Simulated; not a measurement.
## V_Ga (+1) in a 54-atom cell of GaN (F-43m)

One charge state (+1) of a vacancy in GaN (F-43m), run in a cell of 54 host atoms with 1 Ga taken out.

Calculated with an electronic-structure code; plane-wave PAW DFT, r2SCAN and HSE06; relaxation and single points of a defect supercell at fixed charge in a uniform background.

## (1) The starting structure

The cell holds 53 atoms: 26 Ga and 27 N. Its edges and angles: a = 9.542 Å, b = 9.542 Å, c = 9.542 Å, α = 60.0°, β = 60.0°, γ = 60.0°. It derives from GaN (space group F-43m). Nearest the centre at fractional (0.333, 0.667, 0.667): N34 at 1.95 Å, N30 at 1.95 Å, N18 at 1.95 Å, N35 at 1.95 Å, Ga17 at 3.18 Å, Ga5 at 3.18 Å, Ga13 at 3.18 Å, Ga23 at 3.18 Å. The cell carries charge +1.

As a file:

```xyz
53
Lattice="0.0000 6.7473 6.7473 6.7473 0.0000 6.7473 6.7473 6.7473 0.0000" Properties=species:S:1:pos:R:3 pbc="T T T"
Ga    0.0000    0.0000    0.0000
N     1.1245    1.1245    1.1245
Ga    2.2491    2.2491    0.0000
N     3.3736    3.3736    1.1245
Ga    4.4982    4.4982    0.0000
N     5.6227    5.6227    1.1245
Ga    2.2491    0.0000    2.2491
N     3.3736    1.1245    3.3736
Ga    4.4981    2.2491    2.2491
N     5.6228    3.3736    3.3736
Ga    6.7473    4.4982    2.2491
N     7.8719    5.6227    3.3736
Ga    4.4982    0.0000    4.4982
N     5.6227    1.1245    5.6227
Ga    6.7473    2.2491    4.4982
N     7.8719    3.3736    5.6227
Ga    8.9964    4.4982    4.4982
N    10.1209    5.6227    5.6227
Ga    0.0000    2.2491    2.2491
N     1.1245    3.3736    3.3736
Ga    2.2491    4.4981    2.2491
N     3.3736    5.6228    3.3736
Ga    4.4982    6.7473    2.2491
N     5.6227    7.8719    3.3736
Ga    2.2491    2.2491    4.4981
N     3.3736    3.3736    5.6228
Ga    4.4981    4.4981    4.4981
N     5.6228    5.6228    5.6228
Ga    6.7473    6.7473    4.4981
N     7.8719    7.8719    5.6228
Ga    4.4982    2.2491    6.7473
N     5.6227    3.3736    7.8719
Ga    6.7473    4.4981    6.7473
N     7.8719    5.6228    7.8719
N    10.1209    7.8719    7.8719
Ga    0.0000    4.4982    4.4982
N     1.1245    5.6227    5.6227
Ga    2.2491    6.7473    4.4982
N     3.3736    7.8719    5.6227
Ga    4.4982    8.9964    4.4982
N     5.6227   10.1209    5.6227
Ga    2.2491    4.4982    6.7473
N     3.3736    5.6227    7.8719
Ga    4.4981    6.7473    6.7473
N     5.6228    7.8719    7.8719
Ga    6.7473    8.9964    6.7473
N     7.8719   10.1209    7.8719
Ga    4.4982    4.4982    8.9964
N     5.6227    5.6227   10.1209
Ga    6.7473    6.7473    8.9964
N     7.8719    7.8719   10.1209
Ga    8.9964    8.9964    8.9964
N    10.1209   10.1209   10.1209
```

Screening for the image-charge correction: ε∞ = 6.00, ε0 = 10.56, computed on the host (DFPT, PBEsol).

The cell's shortest repeat is 9.5 Å.

The total moment is held at 2 μB.

## (2) Geometry, r2SCAN

Each atom starts 0.05 Å or so off its site in a random direction: a symmetric start keeps its symmetry, and would miss off-centre moves and Jahn–Teller distortions. Forces are taken on a 2×2×2 shifted mesh. The cell holds 1 electron fewer than the neutral one, with a uniform background that keeps it neutral on the whole. The moment is locked at 2 μB to get this spin state; other moments, where tried, are runs of their own.

qp1_M2.relax/input.yaml

```yaml
crystal:
  lattice:
    - [0.0, 2.24909695, 2.24909695]
    - [2.24909695, 0.0, 2.24909695]
    - [2.24909695, 2.24909695, 0.0]
  atoms:
    - { symbol: Ga, position: [0.0, 0.0, 0.0] }
    - { symbol: "N", position: [0.25, 0.25, 0.25] }
  supercell: [3, 3, 3]
  defects: [{ vacancy: 34 }]
total_charge: 1
basis:
  ecutwfc: 500
  xc_grid: 2
hamiltonian:
  xc: r2scan
  pseudopotentials: { kind: paw, paw: { folder: soft_1 } }
kpoints:
  mp_grid: { grid: [2, 2, 2], shift: [0.5, 0.5, 0.5] }
magnetization:
  spin_polarized: true
  initial_magnetization: 2
  spin_locking: { lock_magnetization: hard }
scf:
  occupations: { method: fixed }
  max_iter: 60
output:
  forces: true
  charged_corrections:
    epsilon: 6.0
    static_epsilon: 10.56
    defect_position: [0.333333, 0.666667, 0.666667]
relax:
  f_tol: 0.02
  max_steps: 60
  random_displacement: { amplitude: 0.05, seed: 1290 }
checkpoint:
  write: "../qp1_M2.relax.run"
  compress: false
  write_wavefunctions: true
  write_every: 100000
```

Launch:

```sh
$ dft run input.yaml --threads 32 --pin off --max-ram 84787MiB --backend cuda --events-out ev --progress --plain --runs-dir out --max-vram 78GiB
```

Numbers of over 12 decimals in the logs are rounded to 6 here.

Output:

```text
[... repeated set-up lines and file paths are left out, and long positions are rounded to six places ...]
Warning: This run holds its total moment fixed (magnetization.spin_locking.lock_magnetization: hard) and mixes its density by anderson or broyden (scf.mixing.algorithm, typed or taken by auto). [...]
Engine: dft, aarch64-unknown-linux-gnu
Pseudopotentials: kind: paw
Pseudopotential: Ga, paw, valence charge 13, recommended cutoff 500 eV (meta_gga), soft_1/Ga.paw
Pseudopotential: N, paw, valence charge 5, recommended cutoff 500 eV (meta_gga), soft_1/N.paw
Functional definition: r2SCAN
  parameter k0 = 0.174
  parameter k1 = 0.065
  parameter a1 = 4.9479
  exchange = r2scan_x(k0 = k0, k1 = k1, a1 = a1)
  correlation = r2scan_c
[...]
Crystal: 53 atoms, lattice volume = 614.353 Å³
Basis set: ecut = 500 eV, 15593 PW (Γ), exchange–correlation on 144×144×144 points (8 copies of the dense FFT grid, shifted against one another)
Bands: 290, of which v1, the nominal top of the filled ones, is band 236 counted from 1 (235 counted from 0)
Symmetry: 1 space group operations
k-points: 4 of 8 (time reversal used)
Non-local potential: Ga, projectors of the file, l = 0: 2, l = 1: 2, l = 2: 3, l = 3: 1
Non-local potential: N, projectors of the file, l = 0: 2, l = 1: 2, l = 2: 1
PAW form: soft (Blöchl's): semilocal exchange-correlation on the pseudo side does not see the compensation charge
PAW frozen core: Ga, regenerated for the run's functional (the file was generated under x = pbe(κ = 0.804, μ = 0.219515), c = pbe(β = 0.066725))
PAW frozen core: N, regenerated for the run's functional (the file was generated under x = pbe(κ = 0.804, μ = 0.219515), c = pbe(β = 0.066725))
PAW one-centre angular grid: Ga, 590 points (default); XC on 160 Gauss nodes
PAW one-centre angular grid: N, 302 points (default); XC on 160 Gauss nodes
Initial density: superposition of atomic densities (chi_scale 0.1, normalization cell, long waves kept (reshape's long-wave potential 0.22 eV rms))
Starting moments: Σ|m| = 2 μB on 53 of 53 sites
Initial wavefunctions: pseudopotential atomic-orbital guess
[...]
Functional: x = r2scan, c = r2scan; τ floored in thin density (d = 2e-4 eV/Å³)
SCF iter   1: F=—  HF=-108985.618023 eV  |Δ(HF+E_count)|=         —  Δρ=6.52e-2 (↑5.78e-2 ↓6.52e-2)  dr2=7.18e1  dr2_τ=1.80e0  dr2_m=6.58e-1  M=2.000 μB ∫|m|=2.127 μB  Hψ=6111
preconditioner: auto → Resta (q_TF=auto, 2.611 Å⁻¹)  ε∞=4.3  [insulator: Δε(μ)=0.005 eV  Ē_g=17.900 eV  n_scr=168 (ndim 8)  ℏωp=32.5 eV  f_vac=0.001  ε∞_Penn≈4.3]
spin=Collinear: Resta preconditioning applied to the charge; magnetization (m = ρ↑ − ρ↓) channel mixes plain (no charge-response kernel on spin).
SCF iter   2: F=—  HF=-108973.948991 eV  |Δ(HF+E_count)|=    1.17e1  Δρ=3.86e-2 (↑3.86e-2 ↓3.82e-2)  dr2=2.50e1  dr2_τ=1.26e-1  dr2_m=4.88e-2  M=2.000 μB ∫|m|=2.588 μB  Hψ=4436  κ⁻¹=1.0e0(r=1)
[...]
SCF iter  13: F=-108971.606008 eV  HF=-108971.605994 eV  |Δ(HF+E_count)|=   3.45e-5  Δρ=2.45e-5 (↑2.28e-5 ↓2.45e-5)  dr2=5.80e-6  dr2_τ=6.57e-8  dr2_m=7.09e-8  M=2.000 μB ∫|m|=4.042 μB  Hψ=6128
SCF 1 converged in 13 iterations: F = -108971.606008 eV  dr2 = 5.80e-6
  greatest PAW one-centre occupation: 0.994 electrons in one spin orbital (limit 2), on the Ga atom at site 51 (counted from 0), in its partial waves of l = 2
relax step   1: F+E_penalty+E_count = -108971.60600781 eV  Δ(F+E_penalty+E_count) = +0.000e0 eV  max|allowed force component| = 1.632e0 eV/Å  Δτ_max = 0.0000 Å  (13 SCF iters, dr2 threshold 1.00e-5 eV, accepted)
[... the SCF cycles and remarks between the steps are left out from here to the last step ...]
relax step   2: F+E_penalty+E_count = -108972.92857333 eV  Δ(F+E_penalty+E_count) = -1.323e0 eV  max|allowed force component| = 9.164e-1 eV/Å  Δτ_max = 0.1597 Å  (8 SCF iters, dr2 threshold 1.00e-4 eV, accepted)
relax step   3: F+E_penalty+E_count = -108973.29146572 eV  Δ(F+E_penalty+E_count) = -3.629e-1 eV  max|allowed force component| = 8.135e-2 eV/Å  Δτ_max = 0.0688 Å  (9 SCF iters, dr2 threshold 5.25e-5 eV, accepted)
relax step   4: F+E_penalty+E_count = -108973.29340739 eV  Δ(F+E_penalty+E_count) = -1.942e-3 eV  max|allowed force component| = 5.608e-2 eV/Å  Δτ_max = 0.0323 Å  (10 SCF iters, dr2 threshold 4.14e-7 eV, accepted)
[...]
SCF 5 converged in 9 iterations: F = -108973.294876 eV  dr2 = 6.49e-8
relax step   5: F+E_penalty+E_count = -108973.29487608 eV  Δ(F+E_penalty+E_count) = -1.469e-3 eV  max|allowed force component| = 7.033e-3 eV/Å  Δτ_max = 0.0107 Å  (9 SCF iters, accepted)
[...]
SCF iter   2: F=-108973.294876 eV  HF=-108973.294876 eV  |Δ(HF+E_count)|=   2.68e-8  Δρ=1.53e-6 (↑1.31e-6 ↓1.53e-6)  dr2=3.70e-8  dr2_τ=3.97e-10  dr2_m=1.31e-9  M=2.000 μB ∫|m|=3.873 μB  Hψ=5992
SCF 6 converged in 2 iterations: F = -108973.294876 eV  dr2 = 3.70e-8
[...]
NSCF: frozen V_eff on 4 k-points
the band table was solved once a step of the walk had ended and its energy, with any forces and stress, was formed, with the checks that follow a solve (7774 applications of the Hamiltonian). They found nothing against the state; [...]
SCF converged after 2 iterations
Stability not checked: this state was not tested for a lower state beside it, because the mixer in use, unlike msr1, does not test its closes by its own steps (another_mixer; see scf.mixing.algorithm and scf.lower_state_search)
Magnetization: 2.0000 μB (237.0000 up, 235.0000 down)
Absolute magnetization: 3.8920 μB (∫|ρ↑−ρ↓|, with the PAW one-centre terms)
Spin contamination: 0.8604 ħ² per cell (⟨S²⟩ above its minimum at these occupations)
Per-site moments (μB) at R_I (Å): [(-0.00114994, 0.802197), (-0.039177, 0.802197), (-0.00109372, 0.801698), [... 6 left out ...]
Free energy (F): -108973.294876 eV
Harris-Foulkes:  -108973.294876 eV  (|F-HF|=7.96e-9)
Internal energy: -108973.294876 eV  (E = F + TS)
E sigma→0 (E₀):  -108973.294876 eV
Fermi energy:    8.933959 (↑ 8.864143, ↓ 9.003774) eV
--- Per-component energies (eV) ---
  E_band       = -603.556678
  E_kinetic    = 6355.345571
  E_local      = -38813.798380  (includes V_loc(G=0)·N_el)
  E_nonlocal   = -1341.907212
  E_hartree    = 24233.079849
  E_xc         = -3055.680593
  E_vxc        = -3702.196272  (∫ρ·V_xc dr)
  E_paw        = -55802.190330  (= ΣΔE_a)
  E_vpaw       = -11769.914164  (= ΣTr[D̂ρ^β])
  E_aug_tail   = 0.000475  (compensation charges beyond the density's cutoff)
  E_vtau       = 202.757391  (kinetic-family band-sum trace: ∫τ·v_τ [+ j·A + Jᵃ·Aᵃ] dr)
  E_ewald      = -40530.366308
  E_core_change = -17.777948  (= ΣΔE_core)
  E_smearing   = -0.000000  (= −TS)
  E_closure    = 0.000000  (closes the sum)
  E_deformation_potential = 17.595428  (in the stress; not in F)
  Σ components = -108973.294876   (vs F -108973.294876, Δ=0.00e0)
--- Forces (eV/Å), atoms counted from 1 ---
  atom   1  Ga     0.00015204    -0.00137831     0.00059520
  atom   2  N      0.00230676     0.00030978    -0.00018084
  [... 2 atoms left out ...]
  atom   5  Ga     0.00348300    -0.00220065     0.00409233
  [... 1 atom left out ...]
  [... 47 more lines of this table ...]
  max |Σ_I F_I| component: 7.28e-3 eV/Å
--- Charged-cell corrections in eV (Makov–Payne, q = +1.000 e, ε = 10.560) ---
  F (periodic)     = -108973.294876  (uncorrected; the corrections below are reported, never added to it)
  E_corr1          = +0.231646  (monopole, q²α_M/2εL)
  F Makov-Payne    = -108973.063230  (F + E_corr1; no measured alignment; for a localised charge, not one spread in a band: unchecked)
  no potential alignment in this run, which stands beside a crystal: run the host's input off dft write-host-input, and read the two finished runs by dft place-levels (neither reads a slab, a wire or a sheet, whose cell leaves a vacuum)
--- Band table (eV; the first three rows and the last of 8) ---
  k-point 0 ↑: bands = ["-7.7414", "-7.2712", "-7.0964", "-7.0944", "-7.0384", "-6.9730", "-6.9720", "-6.9445", "-6.9385", "-6.9382", [... rest cut ...]
  k-point 1 ↑: bands = ["-7.5581", "-7.3998", "-7.2477", "-7.1700", "-7.1245", "-6.9858", "-6.9151", "-6.8922", "-6.8695", "-6.8416", [... rest cut ...]
--- Relaxed structure (5 steps of the walk, 5 accepted, 0 SCFs on fresh bases) ---
  F+E_penalty+E_count = -108973.29487608 eV   max|allowed force component| = 7.033e-3 eV/Å
  atoms:
    - { symbol: Ga, position: [0.000468, -0.000386, -0.000480] }
    - { symbol: N, position: [0.083323, 0.083154, 0.082733] }
    [... 2 atoms left out ...]
    - { symbol: Ga, position: [0.001819, 0.001360, 0.664874] }
    [... 1 atom left out ...]
  [... 47 more lines of this table ...]
```

Run time: 10 s. Hardware: 1 × NVIDIA GB200 with 32 threads of Arm Neoverse V2, shared host; peak memory 3.4 GiB.

Relaxation path:

```
step  energy less that of the first step (eV)  largest force component (eV/Å)
   1                                   0.0000                          1.6318
   2                                  -1.3226                          0.9164
   3                                  -1.6855                          0.0813
   4                                  -1.6874                          0.0561
   5                                  -1.6889                          0.0070
```

The atoms that moved most (Å, from the sites as typed, ahead of the random displacement, the mean shift of all atoms taken out):

```
atom      dx      dy      dz  length
 N34  -0.118  -0.118   0.118   0.204
 N30  -0.117   0.117  -0.117   0.202
 N18   0.117  -0.116  -0.117   0.202
 N35   0.103   0.102   0.103   0.177
Ga25   0.024   0.003   0.001   0.024
Ga46   0.001   0.003   0.024   0.024
Ga50   0.001   0.023   0.003   0.024
Ga13   0.002   0.023   0.002   0.023
```

The largest force component ends at 0.0070 eV/Å, within the tolerance of 0.02 eV/Å. The energy fell by 1.69 eV, counted from the randomly displaced start.

Neighbours of the ideal centre at the end:

```
atom  distance (Å)
 N35         2.121
 N18         2.149
 N30         2.152
 N34         2.156
Ga31         3.171
Ga23         3.172
Ga52         3.174
Ga13         3.178
 Ga5         3.179
Ga25         3.181
Ga17         3.182
Ga21         3.183
Ga46         3.184
Ga50         3.185
Ga29         3.186
Ga33         3.186
```

(Part 1 of 2 ends here.)

[Logs are printed without paths, hosts, clocks, repeated set-up lines and the standing remarks that a program may print on its own settings, such as how far it seeks lower states.]

[Hosts, paths, dates, database ids (printed as entryN), source tags and the programs' standing remarks are cut or masked in the printed files.]

[A defect's name tells the site on which it was built; relaxed atoms can leave that site.]

[For some hosts the program warned that the k-mesh of the response run may be too coarse for force constants and the static dielectric constant; such warnings are not shown here.]
